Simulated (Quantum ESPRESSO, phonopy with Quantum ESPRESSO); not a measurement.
# Be2C (Fm-3m): a volume series of phonon spectra, part 7 of 10

Wanted: mode Grüneisen parameters of Be2C and a free-energy fit over volumes.

Measurements to reproduce:
- heat capacity C_P per formula unit 43.3 J/mol/K near room temperature (given in “High-Throughput Prediction of Finite-Temperature Properties using the Quasi-Harmonic Approximation”, 2016, arXiv:1603.06924)

Quantum ESPRESSO 7.5; DFT PBE+D3(BJ), scalar-relativistic, plane waves, GBRV ultrasoft pseudopotentials.

So far, highest frequency (cm⁻¹): step 9 (lattice dynamics at this volume, V/V0 1) 990.

The database entry behind the starting cell differs from later determinations by our own check (0.1 to 0.3 % short, probably kX units), so it need not match the best structure at ambient conditions.

## (13) Forces on a displaced cell

One atom (for the harmonic constants) or a pair of atoms (for the cubic ones) is moved by a few hundredths of an ångström; the forces on all atoms give a column of force constants. The threshold is tight because the forces are small.

System of this step: Be2C. The cell holds 81 atoms: 54 Be and 27 C. Cell: a = 9.120 Å, b = 9.120 Å, c = 9.120 Å, α = 60.0°, β = 60.0°, γ = 60.0°. It derives from Be2C, repeated 3×3×3.

Input file disp-00001.in:

```
&CONTROL
  calculation = 'scf'
  prefix      = 'x'
  outdir      = './tmp'
  pseudo_dir  = './pseudo'
  tprnfor     = .true.
  disk_io     = 'none'
/
&SYSTEM
  ibrav           = 0
  nat             = 81
  ntyp            = 2
  ecutwfc         = 45.0
  ecutrho         = 270.0
  occupations     = 'fixed'
  nbnd            = 164
  vdw_corr        = 'grimme-d3'
  dftd3_version   = 4
  dftd3_threebody = .false.
/
&ELECTRONS
  conv_thr         = 1.0d-11
  mixing_beta      = 0.7
  electron_maxstep = 100
/
ATOMIC_SPECIES
 Be      9.0122  Be.upf
 C      12.0110  C.upf
CELL_PARAMETERS angstrom
     0.000000000    6.448615895    6.448615895
     6.448615895    0.000000000    6.448615895
     6.448615895    6.448615895    0.000000000
ATOMIC_POSITIONS crystal
 Be     0.085526383   0.083333333   0.083333333
 Be     0.416666667   0.083333333   0.083333333
 Be     0.750000000   0.083333333   0.083333333
 Be     0.083333333   0.416666667   0.083333333
 Be     0.416666667   0.416666667   0.083333333
 Be     0.750000000   0.416666667   0.083333333
 Be     0.083333333   0.750000000   0.083333333
 Be     0.416666667   0.750000000   0.083333333
 Be     0.750000000   0.750000000   0.083333333
 Be     0.083333333   0.083333333   0.416666667
 Be     0.416666667   0.083333333   0.416666667
 Be     0.750000000   0.083333333   0.416666667
 Be     0.083333333   0.416666667   0.416666667
 Be     0.416666667   0.416666667   0.416666667
 Be     0.750000000   0.416666667   0.416666667
 Be     0.083333333   0.750000000   0.416666667
 Be     0.416666667   0.750000000   0.416666667
 Be     0.750000000   0.750000000   0.416666667
 Be     0.083333333   0.083333333   0.750000000
 Be     0.416666667   0.083333333   0.750000000
 Be     0.750000000   0.083333333   0.750000000
 Be     0.083333333   0.416666667   0.750000000
 Be     0.416666667   0.416666667   0.750000000
 Be     0.750000000   0.416666667   0.750000000
 Be     0.083333333   0.750000000   0.750000000
 Be     0.416666667   0.750000000   0.750000000
 Be     0.750000000   0.750000000   0.750000000
 Be     0.250000000   0.250000000   0.250000000
 Be     0.583333333   0.250000000   0.250000000
 Be     0.916666667   0.250000000   0.250000000
 Be     0.250000000   0.583333333   0.250000000
 Be     0.583333333   0.583333333   0.250000000
 Be     0.916666667   0.583333333   0.250000000
 Be     0.250000000   0.916666667   0.250000000
 Be     0.583333333   0.916666667   0.250000000
 Be     0.916666667   0.916666667   0.250000000
 Be     0.250000000   0.250000000   0.583333333
 Be     0.583333333   0.250000000   0.583333333
 Be     0.916666667   0.250000000   0.583333333
 Be     0.250000000   0.583333333   0.583333333
 Be     0.583333333   0.583333333   0.583333333
 Be     0.916666667   0.583333333   0.583333333
 Be     0.250000000   0.916666667   0.583333333
 Be     0.583333333   0.916666667   0.583333333
 Be     0.916666667   0.916666667   0.583333333
 Be     0.250000000   0.250000000   0.916666667
 Be     0.583333333   0.250000000   0.916666667
 Be     0.916666667   0.250000000   0.916666667
 Be     0.250000000   0.583333333   0.916666667
 Be     0.583333333   0.583333333   0.916666667
 Be     0.916666667   0.583333333   0.916666667
 Be     0.250000000   0.916666667   0.916666667
 Be     0.583333333   0.916666667   0.916666667
 Be     0.916666667   0.916666667   0.916666667
 C      0.000000000   0.000000000   0.000000000
 C      0.333333333   0.000000000   0.000000000
 C      0.666666667   0.000000000   0.000000000
 C      0.000000000   0.333333333   0.000000000
 C      0.333333333   0.333333333   0.000000000
 C      0.666666667   0.333333333   0.000000000
 C      0.000000000   0.666666667   0.000000000
 C      0.333333333   0.666666667   0.000000000
 C      0.666666667   0.666666667   0.000000000
 C      0.000000000   0.000000000   0.333333333
 C      0.333333333   0.000000000   0.333333333
 C      0.666666667   0.000000000   0.333333333
 C      0.000000000   0.333333333   0.333333333
 C      0.333333333   0.333333333   0.333333333
 C      0.666666667   0.333333333   0.333333333
 C      0.000000000   0.666666667   0.333333333
 C      0.333333333   0.666666667   0.333333333
 C      0.666666667   0.666666667   0.333333333
 C      0.000000000   0.000000000   0.666666667
 C      0.333333333   0.000000000   0.666666667
 C      0.666666667   0.000000000   0.666666667
 C      0.000000000   0.333333333   0.666666667
 C      0.333333333   0.333333333   0.666666667
 C      0.666666667   0.333333333   0.666666667
 C      0.000000000   0.666666667   0.666666667
 C      0.333333333   0.666666667   0.666666667
 C      0.666666667   0.666666667   0.666666667
K_POINTS automatic
 3 3 3 0 0 0
```

The run is started by

```sh
$ OMP_NUM_THREADS=1 mpirun -n 2 pw.x -nk 2 -in disp-00001.in > disp-00001.out
```

What it wrote:

```text
[banner, memory and clock lines left out]
Program PWSCF v.7.5

     Message from routine setup:
     using ibrav=0 with symmetry is DISCOURAGED, use correct ibrav instead

     G-vector sticks info

     bravais-lattice index     =            0
     lattice parameter (alat)  =      17.2338  a.u.
     unit-cell volume          =    3619.3129 (a.u.)^3
     number of atoms/cell      =           81
     number of atomic types    =            2
     number of electrons       =       324.00
[...]
atom    1 type  1   force =     0.00019550   -0.00740600   -0.00740600
     atom    2 type  1   force =     0.00013347    0.00051863    0.00051863
     atom    3 type  1   force =    -0.00013444    0.00051270    0.00051270
[...]
atom   80 type  2   force =    -0.00005667    0.00000063    0.00000063
     atom   81 type  2   force =     0.00005668    0.00000008    0.00000008

     Total force =     0.011885     Total SCF correction =     0.000001
     Message from routine punch:
     Nothing written, as per user request (disk_io='none')
[key lines of the parts left out:]
!    total energy              =   -1838.82588340 Ry
convergence has been achieved in  18 iterations
```

Wall time 25 min (2 MPI ranks of Arm Neoverse V2, shared host).

## (14) Lattice dynamics at this volume, V/V0 1.015

This step: DFT PBE+D3(BJ), scalar-relativistic, plane waves, GBRV ultrasoft pseudopotentials (phonopy with Quantum ESPRESSO 4.10.0 / 7.5).

Run time: 25 min. Hardware: 4 threads.

Phonopy, LO-TO term from ph.x's tensors. Phonon branches along the path, in cm⁻¹:

```
    point  branch 1  branch 2  branch 3  branch 4  branch 5  branch 6  branch 7  branch 8  branch 9
        Γ         0         0         0       663       663       715       715       715       952
  halfway       292       292       538       595       636       636       745       745       967
        X       415       415       423       650       650       725       725       818       968
  halfway       409       425       451       638       672       725       727       807       950
        U       415       456       502       600       716       726       730       777       905
jump to K       415       456       502       600       716       726       730       777       905
  halfway       317       366       521       613       628       704       724       734       914
        Γ         0         0         0       663       663       715       715       715       952
  halfway       290       290       446       653       653       697       697       718       929
        L       436       436       624       624       626       679       679       814       818
  halfway       442       460       541       615       655       681       768       796       840
        W       382       465       582       582       648       745       745       835       856
  halfway       391       451       470       650       658       706       759       797       932
        X       415       415       423       650       650       725       725       818       968
```

The phonon branches as a text plot (rows in cm⁻¹):

```
    956 |****************          *********                  ***
    916 |                **     ***         ***              *
    875 |                  *****               **       *****
    834 |            **                          ***********    *
    794 |          **  ****                      *******    ****
    753 |  ********        **********           *    ***********
    712 |**       ******************************    *  **  ******
    671 |****         ***   **   ***********************     ****
    631 |  ***************    *******        *******  ***********
    590 |     **          * ****               *  ****  ****
    549 |     ****         *  **             **     *****  *
    509 |                 * **  *                           *
    468 |         *    *****                        **********
    427 |    *     *********  ** **         *   ***** **      ***
    387 |         ***       *****              *        ********
    346 |       **                         * **
    305 |  ** **                *  **       *
    265 |                        **
    224 |    *                           ***
    183 |                          **
    143 | ***                        *   **
    102 |                            *  *
     61 | *                             *
     20 |*                            **
         Γ           X  U|K            Γ         L        W     X
```

No mode is imaginary beyond numerical noise along the path. The highest zone-centre mode (no LO–TO term) moved by -1.9 % for a volume change of +1.5 %.

The time given is that of the 2 pw.x runs on displaced cells behind this step.

## (15) Ground state at this cell, V/V0 0.985

A tight ground state at this cell gives the energy of this member; its pressure is the stress at this cutoff, which can carry an offset from the finite basis.

This step: DFT PBE+D3(BJ), scalar-relativistic, plane waves, GBRV ultrasoft pseudopotentials (Quantum ESPRESSO 7.5).

System of this step: Be2C. It takes space group Fm-3m (No. 225, cubic). The conventional cell has a = 4.256 Å, b = 4.256 Å, c = 4.256 Å, α = 90.00°, β = 90.00°, γ = 90.00°. Be has 4 C at 1.84 Å nearest. Nearest to C lie 8 Be at 1.84 Å. Farther neighbours are not listed.

Input file scf.in:

```
&CONTROL
  calculation = 'scf'
  prefix      = 'x'
  outdir      = './tmp'
  pseudo_dir  = './pseudo'
  tprnfor     = .true.
  tstress     = .true.
/
&SYSTEM
  ibrav           = 0
  nat             = 3
  ntyp            = 2
  ecutwfc         = 45.0
  ecutrho         = 270.0
  occupations     = 'fixed'
  nbnd            = 8
  vdw_corr        = 'grimme-d3'
  dftd3_version   = 4
  dftd3_threebody = .false.
/
&ELECTRONS
  conv_thr         = 1.0d-12
  mixing_beta      = 0.7
  electron_maxstep = 100
/
ATOMIC_SPECIES
 Be      9.0122  Be.upf
 C      12.0110  C.upf
CELL_PARAMETERS angstrom
     0.000000000    2.128148769    2.128148769
     2.128148769    0.000000000    2.128148769
     2.128148769    2.128148769    0.000000000
ATOMIC_POSITIONS crystal
 Be     0.250000000   0.250000000   0.250000000
 Be     0.750000000   0.750000000   0.750000000
 C      0.000000000   0.000000000   0.000000000
K_POINTS automatic
 12 12 12 0 0 0
```

The run is started by

```sh
$ OMP_NUM_THREADS=1 mpirun -n 4 pw.x -nk 4 -in scf.in > scf.out
```

What it wrote:

```text
[banner, memory and clock lines left out]
Program PWSCF v.7.5

     Message from routine setup:
     using ibrav=0 with symmetry is DISCOURAGED, use correct ibrav instead

     G-vector sticks info

     bravais-lattice index     =            0
     lattice parameter (alat)  =       5.6874  a.u.
     unit-cell volume          =     130.0866 (a.u.)^3
     number of atoms/cell      =            3
     number of atomic types    =            2
     number of electrons       =        12.00
[...]
atom    3 type  2   force =    -0.00000000   -0.00000000    0.00000000

     Total force =     0.000000     Total SCF correction =     0.000000

     Computing stress (Cartesian axis) and pressure

          total   stress  (Ry/bohr**3)                   (kbar)     P=       32.70
   0.00022231  -0.00000000   0.00000000           32.70       -0.00        0.00
  -0.00000000   0.00022231  -0.00000000           -0.00       32.70       -0.00
   0.00000000  -0.00000000   0.00022231            0.00       -0.00       32.70

     XML data file, charge density, pseudopotentials, collected wavefunctions
[key lines of the parts left out:]
!    total energy              =     -68.10464486 Ry
convergence has been achieved in  13 iterations
```

Wall time 2.6 s (4 MPI ranks); 10 s of CPU time.

The run ends at a pressure of 3.27 GPa.

## (16) Ph0.985 field d3hess

Input file d3hess.in:

```
&INPUT
  prefix = 'x'
  outdir = './tmp'
  step   = 0.001
/
```

The run is started by

```sh
$ d3hess.x -in d3hess.in > d3hess.out
```

What it wrote:

```text
[banner, memory and clock lines left out]
Program d3hess v.7.5

     ./tmp/x.save/

     IMPORTANT: XC functional enforced from input :
     Exchange-correlation= PBE
                           (   1   4   3   4   0   0   0)
     Any further DFT definition will be discarded
     Please, verify this is what you really want

     G-vector sticks info

     Differentiation step:           0.001000000000
     DFT-D3 version:    4
     DFT-D3 threebody: F
     Using a general (and memory consuming) algorithm for any q

 |G(force)| =   2.3486660255293505E-002  supercell gradient
[...]
|H(unit cell)| =   1.5651462355914355E-007
     Displacement step:    3   3  -1

 |G(force)| =   2.1631289890264780E-002  supercell gradient
 |G(force)| =   8.4378273062679684E-008  supercell gradient for atoms in the unit cell
 |G(force)| =   8.4378273062679684E-008  unit cell gradient
     Displacement step:    3   3   1

 |G(force)| =   2.1631679815295481E-002  supercell gradient
 |G(force)| =   8.8313918032531173E-008  supercell gradient for atoms in the unit cell
 |G(force)| =   8.8313918032531173E-008  unit cell gradient
 |H(unit cell)| =   1.5651462355944830E-007

     Writing Hessian on file: ./tmp/x.hess

Note: The following floating-point exceptions are signalling: IEEE_UNDERFLOW_FLAG
```

Wall time 4 s (1 thread).

## (17) Born charges and dielectric tensor

In a polar crystal the Born charges and ε∞ give the long-range dipole term that a finite supercell misses. They are those of this k-mesh and were not tested on a denser one; where the gap is small they converge slowly, and the LO modes with them.

Input file ph.in:

```
phonons
&INPUTPH
  prefix = 'x'
  outdir = './tmp'
  fildyn = 'x.dyn'
  tr2_ph = 1.0d-18
  epsil  = .true.
/
0.000000000 0.000000000 0.000000000
```

scf.in is that of step 15.

The run is started by

```sh
$ OMP_NUM_THREADS=1 mpirun -n 4 ph.x -nk 4 -in ph.in > ph.out
```

What it wrote:

```text
[banner, memory and clock lines left out]
Program PHONON v.7.5

     ./tmp/x.save/

     IMPORTANT: XC functional enforced from input :
     Exchange-correlation= PBE
                           (   1   4   3   4   0   0   0)
     Any further DFT definition will be discarded
     Please, verify this is what you really want

     G-vector sticks info

     Reading collected, re-writing distributed wavefunctions in ./tmp/

     Number and degeneracy of irreps per q-point
       N         xq(1)         xq(2)         xq(3)   N irreps
[...]
freq (    1) =       0.678800 [THz] =      22.642326 [cm-1]
     freq (    2) =       0.678800 [THz] =      22.642326 [cm-1]
     freq (    3) =       0.678800 [THz] =      22.642326 [cm-1]
[...]
freq (    8) =      22.243598 [THz] =     741.966569 [cm-1]
     freq (    9) =      22.243598 [THz] =     741.966569 [cm-1]
 **************************************************************************

     Mode symmetry, O_h (m-3m)  point group:

     freq (   1-   3) =         22.6  [cm-1]   --> T_1u G_15  G_4- I
     freq (   4-   6) =        698.8  [cm-1]   --> T_1u G_15  G_4- I
     freq (   7-   9) =        742.0  [cm-1]   --> T_2g G_25' G_5+ R
```

Elapsed: 42 s, on 4 MPI ranks; 2.8 min of CPU time.

ε∞:

```
6.85 0.00 0.00
0.00 6.85 0.00
0.00 0.00 6.85
```

The Born charges sum to zero within 0.021 e; the rest is removed before use. Acoustic frequencies in this log differ from zero by the error of the sum rule, which ph.x does not impose.

## (18) A displaced supercell

One atom (for the harmonic constants) or a pair of atoms (for the cubic ones) is moved by a few hundredths of an ångström; the forces on all atoms give a column of force constants. The threshold is tight because the forces are small.

System of this step: Be2C. The cell holds 81 atoms: 54 Be and 27 C. Cell: a = 9.029 Å, b = 9.029 Å, c = 9.029 Å, α = 60.0°, β = 60.0°, γ = 60.0°. It derives from Be2C, repeated 3×3×3.

disp-00001.in: that of step 13 with these lines changed.

```diff
@@ -29,7 +29,7 @@
 CELL_PARAMETERS angstrom
-     0.000000000    6.448615895    6.448615895
-     6.448615895    0.000000000    6.448615895
-     6.448615895    6.448615895    0.000000000
+     0.000000000    6.384446306    6.384446306
+     6.384446306    0.000000000    6.384446306
+     6.384446306    6.384446306    0.000000000
 ATOMIC_POSITIONS crystal
- Be     0.085526383   0.083333333   0.083333333
+ Be     0.085548425   0.083333333   0.083333333
  Be     0.416666667   0.083333333   0.083333333
```

The run is started by

```sh
$ OMP_NUM_THREADS=1 mpirun -n 2 pw.x -nk 2 -in disp-00001.in > disp-00001.out
```

What it wrote:

```text
[banner, memory and clock lines left out]
Program PWSCF v.7.5

     Message from routine setup:
     using ibrav=0 with symmetry is DISCOURAGED, use correct ibrav instead

     G-vector sticks info

     bravais-lattice index     =            0
     lattice parameter (alat)  =      17.0623  a.u.
     unit-cell volume          =    3512.3381 (a.u.)^3
     number of atoms/cell      =           81
     number of atomic types    =            2
     number of electrons       =       324.00
[...]
atom    1 type  1   force =     0.00023557   -0.00800675   -0.00800675
     atom    2 type  1   force =     0.00013178    0.00053222    0.00053222
     atom    3 type  1   force =    -0.00013318    0.00052634    0.00052634
[...]
atom   80 type  2   force =    -0.00005794    0.00000097    0.00000097
     atom   81 type  2   force =     0.00005739    0.00000039    0.00000039

     Total force =     0.012799     Total SCF correction =     0.000001
     Message from routine punch:
     Nothing written, as per user request (disk_io='none')
[key lines of the parts left out:]
!    total energy              =   -1838.82492321 Ry
convergence has been achieved in  18 iterations
```

Wall time 25 min (2 MPI ranks).

(Part 7 of 10 ends here.)

[Logs are printed without paths, hosts, clocks, repeated set-up lines and the standing remarks that a program may print on its own settings, such as how far it seeks lower states.]

[Hosts, paths, dates, database ids (printed as entryN), source tags and the programs' standing remarks are cut or masked in the printed files.]

[A step with changed settings may run another functional than the one named; its input shows which.]

[Of the runs on displaced cells, only some may be shown.]
